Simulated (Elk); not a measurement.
# Dielectric function and optical constants of Cu3N

Aim: the dielectric function of Cu3N, and the optical constants that follow from it. The cell comes from an older database entry, whose edges can differ from later determinations, mostly by under a per cent.

Calculated with Elk 11.2.3 (patched build); DFT, PBE, all-electron APW+lo, Dirac cores, scalar-relativistic bands, independent-particle optical response without local fields.

The database entry behind the starting cell differs from later determinations by our own check (0.1 to 0.3 % short, probably kX units), so it need not match the best structure at ambient conditions.

## 1. The structure

The structure is cubic, space group Pm-3m (No. 221). Conventional cell: a = 3.807 Å, b = 3.807 Å, c = 3.807 Å, α = 90.00°, β = 90.00°, γ = 90.00°. Nearest to Cu lie 2 N at 1.90 Å. Nearest to N lie 6 Cu at 1.90 Å. Farther neighbours and most contacts between anions are not listed.

As a file:

```cif
data_structure
_symmetry_space_group_name_H-M 'Pm-3m'
_symmetry_Int_Tables_number 221
_cell_length_a 3.8070
_cell_length_b 3.8070
_cell_length_c 3.8070
_cell_angle_alpha 90.000
_cell_angle_beta 90.000
_cell_angle_gamma 90.000
_cell_volume 55.18
loop_
_atom_site_label
_atom_site_type_symbol
_atom_site_symmetry_multiplicity
_atom_site_Wyckoff_symbol
_atom_site_fract_x
_atom_site_fract_y
_atom_site_fract_z
_atom_site_occupancy
Cu1 Cu 3 d 0.00000 0.00000 0.50000 1
N1 N 1 a 0.00000 0.00000 0.00000 1
```

## 2. Ground state

The self-consistent density comes first; it also tells whether there is a gap, which decides the occupations and the need for a Drude term.

This step: DFT, PBE, all-electron APW+lo, Dirac cores, scalar-relativistic bands, ground state (Elk 11.2.3 (patched build)).

elk.in reads:

```
tasks
  0
  120

xctype
  20

nempty
  14

lorbcnd
  .true.

rgkmax
  7.0

swidth
  0.0018375

maxscl
  100

epsengy
  1e-05

sppath
  './'

avec
  7.194187356450 0.000000000000 0.000000000000
  0.000000000000 7.194187356450 0.000000000000
  0.000000000000 0.000000000000 7.194187356450

atoms
  2
  'Cu.in'
  3
  0.000000000000 0.000000000000 0.500000000000   0.000 0.000 0.000
  0.000000000000 0.500000000000 0.000000000000   0.000 0.000 0.000
  0.500000000000 0.000000000000 0.000000000000   0.000 0.000 0.000
  'N.in'
  1
  0.000000000000 0.000000000000 0.000000000000   0.000 0.000 0.000

ngridk
  8 8 8
```

Run with:

```sh
OMP_NUM_THREADS=4 elk
```

Numbers of over 12 decimals in the logs are rounded to 6 here.

The program printed:

```text
┌─────────────────────────┐
│ Elk code version 11.2.3 │
└─────────────────────────┘

All units are atomic (Hartree, Bohr, etc.)

┌─────────────────────────────────────────────────┐
│ Ground-state run starting from atomic densities │
└─────────────────────────────────────────────────┘

Lattice vectors :
   7.194187356       0.000000000       0.000000000
   0.000000000       7.194187356       0.000000000
   0.000000000       0.000000000       7.194187356

Reciprocal lattice vectors :
  0.8733697075       0.000000000       0.000000000
   0.000000000      0.8733697075       0.000000000
   0.000000000       0.000000000      0.8733697075

Unit cell volume      :    372.3447473
Brillouin zone volume :   0.6661842694

Muffin-tin inner radius fraction :   0.1000000000E-01

Nuclei treated as point charges

Species : 1 (Cu)
 parameters loaded from : Cu.in
 name : copper
 nuclear charge    :   -29.00000000
 electronic charge :    29.00000000
 atomic mass :    115837.2717
 muffin-tin radius :    2.026910673
 number of radial points in muffin-tin :    993
 inner part over the whole radius :   0.9921023945E-02
 number on inner part of muffin-tin    :    698
 approximate nuclear radius :   0.7406004541E-04
 number of mesh points to nuclear radius :    340
 atomic positions (lattice), magnetic fields (Cartesian) :
  1 :   0.00000000  0.00000000  0.50000000    0.00000000  0.00000000  0.00000000
  2 :   0.00000000  0.50000000  0.00000000    0.00000000  0.00000000  0.00000000
  3 :   0.50000000  0.00000000  0.00000000    0.00000000  0.00000000  0.00000000

Species : 2 (N)
 parameters loaded from : N.in
 name : nitrogen
 nuclear charge    :   -7.000000000
 electronic charge :    7.000000000
 atomic mass :    25532.65216
 muffin-tin radius :    1.520183005
 number of radial points in muffin-tin :    593
 inner part over the whole radius :   0.9959553607E-02
 number on inner part of muffin-tin    :    405
 approximate nuclear radius :   0.4939692610E-04
 number of mesh points to nuclear radius :    171
 atomic positions (lattice), magnetic fields (Cartesian) :
  1 :   0.00000000  0.00000000  0.00000000    0.00000000  0.00000000  0.00000000

Total number of atoms per unit cell :    4
Total muffin-tin volume :    119.3593868
 ratio of muffin-tin to unit cell volume :   0.3205614895

Spin treatment :
 spin-unpolarised

Number of Bravais lattice symmetries :   48
Number of crystal symmetries         :   48
Crystal has inversion symmetry
Real symmetric eigensolver will be used

k-point grid :      8     8     8
k-point offset :    0.000000000       0.000000000       0.000000000
k-point set is reduced with full crystal symmetry group
Total number of k-points :       35

Muffin-tin radius times maximum |G+k| :    7.000000000
 using average radius
Maximum |G+k| for APW functions       :    3.683767008
Maximum (1/2)|G+k|²                   :    6.785069685
Maximum |G| for potential and density :    12.00000000
Constant for pseudocharge density :    6
 order of it for each species :   13  13
 order of it for pair densities of each species (exact exchange by exxq0 0: 13) :   11   5
Radial integration step length :    1

G-vector grid sizes :     28    28    28
Number of G-vectors :    10827

Maximum angular momentum used for
 APW functions            :    8
 outer part of muffin-tin :    6
 inner part of muffin-tin :    2

Total nuclear charge    :   -94.00000000
Total core charge       :    38.00000000
Total valence charge    :    56.00000000
Total excess charge     :    0.000000000
Total electronic charge :    94.00000000

Effective Wigner radius, rₛ :   0.9815435862

Number of empty states         :     56
Total number of valence states :     85
Total number of core states    :     38

Conduction state local-orbitals added automatically
Third-order local-orbitals added for an l without core states : F
Total number of local-orbitals :    252

Exchange-correlation functional :     20     0     0
 Perdew-Burke-Ernzerhof, Phys. Rev. Lett. 77, 3865 (1996)
 gradient requirement :    1
 generalised gradient approximation (GGA)

Smearing type :    3
 Fermi-Dirac
Smearing width :   0.1837500000E-02
Effective electronic temperature (K) :    580.2366081

Mixing type :    3
 Broyden mixing, J. Phys. A: Math. Gen. 17, L317 (1984)

Kohn-Sham potential initialised from atomic data

┌──────────────────────────────┐
│ Self-consistent loop started │
└──────────────────────────────┘

┌─────────────────┐
│ Loop number : 1 │
└─────────────────┘

Energies :
 Fermi                       :     0.157186
 sum of occupied eigenvalues :     -2877.6735400454
 electron kinetic            :      5081.3730986000
 core electron kinetic       :      4540.6435256405
 Coulomb                     :     -9893.2532867026
 Coulomb potential           :     -7726.5884496052
 nuclear-nuclear             :     -719.59332378935
 electron-nuclear            :     -10641.057766159
 Hartree                     :      1467.3978032455
 Madelung                    :     -6029.9590619000
 xc potential                :     -232.45818904012
 exchange                    :     -203.34204125867
 correlation                 :     -4.393462
 electron entropic           :    -0.19491333310779E-03
 total energy                :     -5019.6158863708

Density of states at Fermi energy :    18.08644563
 (states/Hartree/unit cell)

Estimated indirect band gap :   0.1531162973E-02
 from k-point 31 to k-point 25
Estimated direct band gap   :   0.5732329647E-02
 at k-point 34

Charges :
 core                        :    38.00000000
 valence                     :    56.00000000
 interstitial                :    6.735711347
 muffin-tins (core leakage)
  species : 1 (Cu)
   atom 1                    :    26.89741773     (  0.1367645215E-02)
   atom 2                    :    26.89741773     (  0.1367645215E-02)
   atom 3                    :    26.89741773     (  0.1367645215E-02)
  species : 2 (N)
   atom 1                    :    6.572035454     (  0.3242434703E-05)
 total in muffin-tins        :    87.26428865
 total calculated charge     :    93.99568515
 total charge                :    94.00000000
 error                       :   0.4314848586E-02

┌─────────────────┐
│ Loop number : 2 │
└─────────────────┘

Energies :
 Fermi                       :     0.155502
 sum of occupied eigenvalues :     -2877.9976515439
 electron kinetic            :      5082.3073917252
 core electron kinetic       :      4540.3471024944
 Coulomb                     :     -9894.6947701514
 Coulomb potential           :     -7725.5741404725
 nuclear-nuclear             :     -719.59332378935
 electron-nuclear            :     -10644.957209331
 Hartree                     :      1469.8557629692
 Madelung                    :     -6031.9076999152
 xc potential                :     -234.73090279649
 exchange                    :     -203.47047176045
 correlation                 :     -4.394642
 electron entropic           :    -0.20922436142686E-03
 total energy                :     -5020.2527018194

Density of states at Fermi energy :    20.35856804
 (states/Hartree/unit cell)

Estimated indirect band gap :   0.1115075199E-02
 from k-point 31 to k-point 25
Estimated direct band gap   :   0.3568719695E-02
 at k-point 34

Charges :
 core                        :    38.00000000
 valence                     :    56.00000000
 interstitial                :    6.676191228
 muffin-tins (core leakage)
  species : 1 (Cu)
   atom 1                    :    26.92684264     (  0.1361737659E-02)
   atom 2                    :    26.92684264     (  0.1361737659E-02)
   atom 3                    :    26.92684264     (  0.1361737659E-02)
  species : 2 (N)
   atom 1                    :    6.543280861     (  0.3248813192E-05)
 total in muffin-tins        :    87.32380877
 total calculated charge     :    93.99570711
 total charge                :    94.00000000
 error                       :   0.4292890021E-02

RMS change in Kohn-Sham potential (target) :    1.332590849     (  0.1000000000E-05)
Absolute change in total energy (target)   :   0.6368154486     (  0.1000000000E-04)

[... 16 loops left out ...]

┌──────────────────┐
│ Loop number : 19 │
└──────────────────┘

Energies :
 Fermi                       :     0.197001
 sum of occupied eigenvalues :     -2875.9104983974
 electron kinetic            :      5104.7336275548
 core electron kinetic       :      4540.1887568424
 Coulomb                     :     -9914.7558259736
 Coulomb potential           :     -7708.1022015192
 nuclear-nuclear             :     -719.59332378935
 electron-nuclear            :     -10702.538260679
 Hartree                     :      1507.3757584949
 Madelung                    :     -6060.7047252140
 xc potential                :     -272.54192443299
 exchange                    :     -205.34360893239
 correlation                 :     -4.419596
 electron entropic           :    -0.44222541647104E-04
 total energy                :     -5019.7854470825

Density of states at Fermi energy :    3.280457211
 (states/Hartree/unit cell)

Estimated indirect band gap :   0.6477181439E-02
 from k-point 35 to k-point 15
Estimated direct band gap   :   0.2585087770E-01
 at k-point 31

Charges :
 core                        :    38.00000000
 valence                     :    56.00000000
 interstitial                :    5.930272849
 muffin-tins (core leakage)
  species : 1 (Cu)
   atom 1                    :    27.44902837     (  0.1257382762E-02)
   atom 2                    :    27.44902837     (  0.1257382762E-02)
   atom 3                    :    27.44902837     (  0.1257382762E-02)
  species : 2 (N)
   atom 1                    :    5.722642055     (  0.3315645897E-05)
 total in muffin-tins        :    88.06972715
 total calculated charge     :    93.99612254
 total charge                :    94.00000000
 error                       :   0.3877455759E-02

RMS change in Kohn-Sham potential (target) :   0.1691316677E-06 (  0.1000000000E-05)
Absolute change in total energy (target)   :   0.8215932212E-05 (  0.1000000000E-04)

Convergence targets achieved

┌──────────────────┐
│ Loop number : 20 │
└──────────────────┘

Energies :
 Fermi                       :     0.197001
 sum of occupied eigenvalues :     -2875.9104927112
 electron kinetic            :      5104.7336303581
 core electron kinetic       :      4540.1887577002
 Coulomb                     :     -9914.7558262339
 Coulomb potential           :     -7708.1022029602
 nuclear-nuclear             :     -719.59332378935
 electron-nuclear            :     -10702.538259729
 Hartree                     :      1507.3757572848
 Madelung                    :     -6060.7047247538
 xc potential                :     -272.54192010909
 exchange                    :     -205.34360887485
 correlation                 :     -4.419596
 electron entropic           :    -0.44222358276305E-04
 total energy                :     -5019.7854444763

Density of states at Fermi energy :    3.280439910
 (states/Hartree/unit cell)

Estimated indirect band gap :   0.6477207438E-02
 from k-point 35 to k-point 15
Estimated direct band gap   :   0.2585088861E-01
 at k-point 31

Charges :
 core                        :    38.00000000
 valence                     :    56.00000000
 interstitial                :    5.930272947
 muffin-tins (core leakage)
  species : 1 (Cu)
   atom 1                    :    27.44902832     (  0.1257382746E-02)
   atom 2                    :    27.44902832     (  0.1257382746E-02)
   atom 3                    :    27.44902832     (  0.1257382746E-02)
  species : 2 (N)
   atom 1                    :    5.722642088     (  0.3315645238E-05)
 total in muffin-tins        :    88.06972705
 total calculated charge     :    93.99612254
 total charge                :    94.00000000
 error                       :   0.3877455776E-02

┌──────────────────────────────┐
│ Self-consistent loop stopped │
└──────────────────────────────┘

Warning : core states of species 1 leak from the muffin-tin :   0.1257382746E-02

Wrote STATE.OUT
```

The job ended after 33 s (4 threads of Arm Neoverse V1, shared host; peak memory 0.18 GiB; 2 min of CPU time).

This step gave:

| Property | Result |
| --- | --- |
| total energy | -5020 Ha |
| Fermi energy | 5.361 eV |
| DOS at the Fermi level | 0.1206 states/eV/cell |

There are states at the Fermi level within the smearing, so the occupations stay smeared and the carriers get a Drude term.

## 3. Independent particles

The spectrum is a sum over vertical transitions between filled and empty bands at the fixed density, so many empty bands are needed.

This step: DFT, PBE, all-electron APW+lo, Dirac cores, scalar-relativistic bands, independent-particle optical response without local fields (Elk 11.2.3 (patched build)).

Changes to elk.in since step 2:

```diff
@@ -1,4 +1,9 @@
 tasks
-  0
-  120
+  121
+
+optcomp
+  1 1
+
+intraband
+  .true.
 
@@ -17,9 +22,7 @@
 swidth
-  0.0018375
+  0.0073499
 
-maxscl
-  100
-
-epsengy
-  1e-05
+wplot
+  400 100 0
+  0.0 0.80849
```

Run with:

```sh
OMP_NUM_THREADS=4 elk
```

The program printed:

```text
┌─────────────────────────────────┐
│ Elk code version 11.2.3 started │
└─────────────────────────────────┘

Info(readinput): the functional depends on the density's gradient
 muffin-tin radial points multiplied by    2.00000
 (not where nrmtscf is given)

┌────────────────────┐
│ Current task : 121 │
└────────────────────┘
Info(checkmt): changed muffin-tin radius of species 1 (Cu) from   2.4000 to   2.0269
Info(checkmt): changed muffin-tin radius of species 2 (N) from   1.8000 to   1.5202

Info(dielectric):
 dielectric tensor written to EPSILON_ij.OUT
 optical conductivity written to SIGMA_ij.OUT
 plasma frequency written to PLASMA_ij.OUT
 for components
  i = 1, j = 1

┌──────────────────┐
│ Elk code stopped │
└──────────────────┘
```

Wall time 3.3 s (4 threads); peak memory 0.04 GiB; 13 s of CPU time.

This step gave:

- centre of weight of the strongest loss peak in the window: 16.00 eV
- Drude plasma energy, first axis: 1.108 eV

The Im ε, E ∥ x has structure finer than the step of the table below, so its rows give means over 1 eV, whole bins alone (the curve runs from 0.330 to 21.9 eV). Peaks (eV: height): 1.3: 18.1, 2.5: 11.0, 3.6: 9.39.

Sum at mesh points, not converged in k. Im ε, E ∥ x against photon energy; means over each step:

```tsv
photon energy (eV)	Im ε, E ∥ x
1	11.1
2	8.79
3	7.80
4	6.61
5	4.96
6	4.75
7	3.90
8	3.26
9	3.36
10	2.83
11	1.89
12	1.68
13	1.55
14	1.23
15	0.972
16	0.710
17	0.554
18	0.621
19	0.655
20	0.744
21	0.809
```

Values under 1 per cm are given as 1; sum at mesh points, not converged in k. Absorption coefficient, E ∥ x against photon energy:

```tsv
photon energy (eV)	absorption coefficient, E ∥ x (1/cm)
0.99	1.1e5
1.98	2.4e5
3.03	3.6e5
4.02	6.7e5
5.01	6.7e5
6.00	8.3e5
6.99	9.5e5
7.98	9.1e5
9.02	1.1e6
10.01	1.2e6
11.00	1.2e6
11.99	1.0e6
12.98	1.3e6
14.03	1.1e6
15.02	1.0e6
16.01	8.8e5
17.00	6.0e5
17.99	6.5e5
18.98	6.8e5
20.02	7.6e5
21.01	8.9e5
```

Sum at mesh points, not converged in k. The loss function −Im 1/ε at q → 0, E ∥ x by energy loss; read off at these points:

```tsv
energy loss (eV)	loss function −Im 1/ε at q → 0, E ∥ x
1.0	0.0237
2.0	0.0680
3.0	0.105
4.0	0.165
5.0	0.179
6.0	0.195
7.0	0.251
8.0	0.309
9.0	0.270
10.0	0.360
11.0	0.514
12.0	0.579
13.0	0.635
14.0	0.853
15.0	1.02
16.0	1.40
16.3	1.54
17.0	1.08
18.0	0.788
19.0	0.708
20.0	0.617
21.0	0.702
```

The reflectivity at normal incidence, E ∥ x has structure finer than the step of the table below, so its rows give means over 0.5 eV, whole bins alone (the curve runs from 0.330 to 21.9 eV). Peaks (eV: height): 1.27: 46.9, 2.59: 38.9, 3.69: 37.8, 10.67: 28.7, 12.98: 23.1.

Sum at mesh points, not converged in k. Reflectivity at normal incidence, E ∥ x against photon energy; means over each step:

photon energy (eV), reflectivity at normal incidence, E ∥ x (%) and a bar:
```
      1.0       42.2 ##############################
      1.5       40.9 #############################
      2.0       31.6 ######################
      2.5       36.7 ##########################
      3.0       28.5 ###################
      3.5       35.4 #########################
      4.0       32.5 #######################
      4.5       25.2 #################
      5.0       25.6 #################
      5.5       24.6 ################
      6.0       26.1 ##################
      6.5       26.2 ##################
      7.0       25.8 #################
      7.5       22.6 ###############
      8.0       20.6 #############
      8.5       21.9 ##############
      9.0       22.6 ###############
      9.5       26.0 #################
     10.0       25.3 #################
     10.5       28.0 ###################
     11.0       25.9 #################
     11.5       19.7 #############
     12.0       16.2 ##########
     12.5       18.7 ############
     13.0       21.8 ##############
     13.5       18.2 ###########
     14.0       18.4 ############
     14.5       17.1 ###########
     15.0       16.0 ##########
     15.5       14.8 #########
     16.0       14.2 ########
     16.5        9.0 ####
     17.0        5.6 ##
     17.5        4.2 #
     18.0        3.9 
     18.5        3.7 
     19.0        3.5 
     19.5        3.4 
     20.0        3.5 
     20.5        4.6 #
     21.0        4.6 #
     21.5        4.6 #
```

From ε follow the optical constants at some laser and lamp lines:

```tsv
wavelength (nm)	n	k	R (%)	1/α
1550	4.13	0.970	39.4	127 nm
532	3.03	1.588	35.4	27 nm
450	2.14	1.675	32.4	21 nm
365	2.64	1.645	33.8	18 nm
308	1.80	1.643	31.7	15 nm
248	1.87	1.328	25.2	15 nm
193	1.58	1.401	26.7	11 nm
```

In reflection the computed colour is faintly green: x = 0.305, y = 0.339, luminous reflectivity 34 %.

## 4. Summary of results

```
Drude plasma energy, first axis                                       : 1.11 eV
centre of weight of the strongest loss peak in the window, first axis : 16.0 eV
```

At this level (PBE, independent particles) Cu3N is a semimetal or has a tiny gap, with few carriers whose number hangs on mesh and smearing, and a Drude plasma energy of 1.1 eV. The mesh is too coarse to trust the carriers' weight, the reflectivity or the colour to better than tens of per cent. Along x the bare Drude plasma energy is 1.1 eV; Re ε first rises through zero at 0.17 eV, far lower, because interband transitions screen the carriers. Im ε is 21 there, so the loss peak at that energy is weak. In reflection the computed colour is faintly green: x = 0.305, y = 0.339, luminous reflectivity 34 %. The carriers' damping of 0.2 eV is typed, not computed; at 0.8 eV the carriers give 6 % of Im ε along the first axis; the rest comes from the sum over bands, which at low energy also holds close bands and the noise of the mesh. The sum runs over mesh points 0.21 Å⁻¹ apart with no interpolation, so peaks are partly noise of the mesh, and the Drude plasma energy, a sum over the Fermi surface, isn't converged.

[Machine, clock and banner lines and Python warnings are left out of the logs.]

[Logs are printed without paths, hosts, clocks, repeated set-up lines and the standing remarks that a program may print on its own settings, such as how far it seeks lower states.]

[Hosts, paths, dates, database ids (printed as entryN), source tags and the programs' standing remarks are cut or masked in the printed files.]
